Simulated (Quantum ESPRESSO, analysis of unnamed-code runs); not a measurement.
# AlAs (F-43m):H_i (0), modes by finite differences (Quantum ESPRESSO), part 2 of 2

Aim: the highest vibrational modes at H_i in AlAs (F-43m), charge 0, from forces under small displacements. Model: a cell of 54 host atoms with 1 H put in.

Quantum ESPRESSO 7.5; Quantum ESPRESSO plane-wave DFT, PBE, GBRV 1.5 PBE potentials; relaxation and finite-displacement force constants of a defect supercell.

So far: Starting point; Relaxation.

### Step 2. Relaxation (continued)

Level of this step: Quantum ESPRESSO plane-wave DFT, PBE, GBRV 1.5 PBE potentials; relaxation of all atoms of a defect supercell at fixed charge in a uniform background (Quantum ESPRESSO).

The steps of the relaxation (22 of 26):

```
step  energy less that of the first step (eV)
   0                                   0.0000
   1                                  -3.8262
   2                                  -4.3184
   4                                  -4.5873
   5                                  -4.6022
   6                                  -4.6138
   7                                  -4.6214
   8                                  -4.6254
  10                                  -4.6335
  11                                  -4.6395
  12                                  -4.6439
  13                                  -4.6476
  14                                  -4.6502
  15                                  -4.6518
  17                                  -4.6534
  18                                  -4.6539
  19                                  -4.6545
  20                                  -4.6550
  21                                  -4.6555
  23                                  -4.6561
  24                                  -4.6563
  25                                  -4.6563
```

The atoms that moved most (Å):

```
atom      dx      dy      dz  length
As28  -0.372  -0.378   0.373   0.648
Al29   0.184   0.199  -0.186   0.329
Al33   0.024  -0.093   0.109   0.146
Al27  -0.087  -0.109  -0.005   0.139
 H55  -0.094  -0.057   0.077   0.134
Al45  -0.094   0.033   0.065   0.119
As26  -0.056  -0.036   0.015   0.069
As44  -0.057   0.000   0.028   0.063
```

First to last step the energy falls by 4.656 eV; the largest move, 0.65 Å, is that of As28.

### Step 3. Displaced atoms

Forces at +u and −u give one row of force constants by a central difference; the threshold is tighter, since small differences of forces are read.

6 atoms, the light atom and those nearest to it (Al27, As28, Al29, Al33, Al45 and H55) are moved by ±0.015 Å along x, y and z, one at a time: 36 runs. The first:

The input, pw.in:

```
&CONTROL
  calculation = 'scf'
  prefix = 'pwscf'
  outdir = './tmp'
  pseudo_dir = './pseudo'
  tprnfor = .true.
  disk_io = 'low'
/
&SYSTEM
  ibrav = 0
  nat = 55
  ntyp = 3
  ecutwfc = 45
  ecutrho = 360
  nbnd = 117
  occupations = 'smearing'
  smearing = 'fd'
  degauss = 0.00073499
  nspin = 2
  starting_magnetization(1) = 0.1667
  starting_magnetization(2) = 0.1
  starting_magnetization(3) = 0.5
  tot_magnetization = 1
  nosym = .true.
/
&ELECTRONS
  conv_thr = 1d-09
  electron_maxstep = 100
  mixing_beta = 0.3
  startingpot = 'file'
  startingwfc = 'file'
/
ATOMIC_SPECIES
Al    26.9815 al_pbe_v1.uspp.F.UPF
As    74.9216 as_pbe_v1.uspp.F.UPF
H      1.0080 h_pbe_v1.4.uspp.F.UPF
CELL_PARAMETERS angstrom
   0.0000000000    8.6006493620    8.6006493620
   8.6006493620    0.0000000000    8.6006493620
   8.6006493620    8.6006493620    0.0000000000
ATOMIC_POSITIONS crystal
Al    -0.0003962734   -0.0010998850    0.0024496729
As     0.0828661735    0.0822604501    0.0857435726
[... 9 atom lines left out ...]
As     0.0785760787    0.4160989256    0.7551286873
[... 11 atom lines left out ...]
As     0.4165823083    0.0783215425    0.7548347710
[... 3 atom lines left out ...]
As     0.4385132024    0.4379743432    0.3515224734
Al     0.3225633544    0.3224383707    0.6986606523
As     0.4165926309    0.4161280249    0.7550174227
[... 24 atom lines left out ...]
H      0.3789313139    0.3796474631    0.5285970083
K_POINTS gamma
```

Launch:

```bash
OMP_NUM_THREADS=1 mpirun -n 4 pw.x -in pw.in > pw.out
```

The log of the run:

```text
[shortened: banners, details of potentials and solvers, and blank lines are left out]
[banner, memory and clock lines left out]
     gamma-point specific algorithms are used
     bravais-lattice index     =            0
     lattice parameter (alat)  =      22.9850  a.u.
     unit-cell volume          =    8586.5820 (a.u.)^3
     number of atoms/cell      =           55
     number of atomic types    =            3
     number of electrons       =       217.00 (up: 109.00, down: 108.00)
     number of Kohn-Sham states=          117
     kinetic-energy cutoff     =      45.0000  Ry
     charge density cutoff     =     360.0000  Ry
     scf convergence threshold =      1.0E-09
     mixing beta               =       0.3000
     number of iterations used =            8  plain     mixing
     Exchange-correlation=  SLA  PW   PBX  PBC
                           (   1   4   3   4   0   0   0)
     crystal axes: (cart. coord. in units of alat)
[...]
total energy              =   -1270.60833680 Ry
     estimated scf accuracy    <       0.00092369 Ry
     total magnetization       =     1.00 Bohr mag/cell
[...]
iteration # 10     ecut=    45.00 Ry     beta= 0.30
[...]
k = 0.0000 0.0000 0.0000 ( 21948 PWs)   bands (ev):
    -7.0938  -6.3930  -6.1819  -6.1670  -6.1637  -6.1544  -6.1505  -6.1377
[...]
k = 0.0000 0.0000 0.0000 ( 21948 PWs)   bands (ev):
    -7.0695  -6.2647  -6.1696  -6.1607  -6.1576  -6.1525  -6.1487  -6.1358
[...]
the spin up/dw Fermi energies are     5.9759    5.0979 ev
!    total energy              =   -1270.60847901 Ry
     estimated scf accuracy    <          1.7E-10 Ry
[...]
total magnetization       =     1.00 Bohr mag/cell
     absolute magnetization    =     1.12 Bohr mag/cell
     convergence has been achieved in  10 iterations
     Forces acting on atoms (cartesian axes, Ry/au):
     atom    1 type  1   force =     0.00012571   -0.00002863   -0.00003900
[...]
Total force =     0.007043     Total SCF correction =     0.000016
```

Force on H55 when it is itself moved (eV/Å):

```
move       Fx       Fy       Fz
  −x   0.0482   0.0410  -0.0393
  +x  -0.0489  -0.0324   0.0340
  −y   0.0360   0.0534  -0.0394
  +y  -0.0373  -0.0443   0.0341
  −z  -0.0373  -0.0325   0.0458
  +z   0.0360   0.0410  -0.0517
```

### Step 4. The modes

The force constants among the moved atoms are symmetrised, corrected on the diagonal by the sum over all atoms, weighted by the masses and diagonalised.

Frequencies (cm⁻¹): 93, 123, 123, 291, 295, 305, 305, 317, 317, 319, 329, 330, 349, 353, 353, 473, 473, 1490.

The highest, neighbours within 1.3 cm⁻¹ together:

```
mode (cm⁻¹)  modes   mostly on  share
       1490      1         H55   0.99
        473      2         H55   0.94
        353      2  3 Al atoms   0.78
        349      1  3 Al atoms   0.99
        329      2  4 Al atoms   0.96
        319      1  4 Al atoms   1.00
        317      2  4 Al atoms   0.98
```

With one mass changed (modes that lie mostly on that atom and can be followed):

```
atom  new mass (u)  mode (cm⁻¹)  with the new mass (cm⁻¹)  old over new
 H55         2.014         1490                      1060         1.406
```

### Step 5. Results

| Quantity | Value |
| --- | --- |
| atoms displaced | 6 |
| highest modes | 1490, 473 (2 modes), 353 (2 modes), 349 cm⁻¹ |
| highest mode lies on | H55, share 0.99 |

**Reading.** The highest mode lies at 1490 cm⁻¹, with a share of 0.99 on H55. In the relaxed cell the nearest neighbours of H55 are Al29 at 1.69 Å, As28 at 1.76 Å and Al33 at 3.16 Å. Whether the electrons beyond those of H⁺ bind to the hydrogen or fill the cell's lowest conduction state wasn't tested here. A mass of 2.01 u on H55 moves the 1490 cm⁻¹ mode to 1060 cm⁻¹, a ratio of 1.406 against 1.414 for the atom alone on a fixed wall. The host's spectrum isn't part of this session; modes inside it are discrete here only because the other atoms are held. Limits: harmonic modes at zero temperature, one cell at the zone centre, and PBE's own bond lengths, which move frequencies by a few per cent; hydrogen in a bridge or a short hydrogen bond is strongly anharmonic, and modes on the outer displaced atoms depend on the cut.

[Logs are printed without paths, hosts, clocks, repeated set-up lines and the standing remarks that a program may print on its own settings, such as how far it seeks lower states.]

[Hosts, paths, dates, database ids (printed as entryN), source tags and the programs' standing remarks are cut or masked in the printed files.]
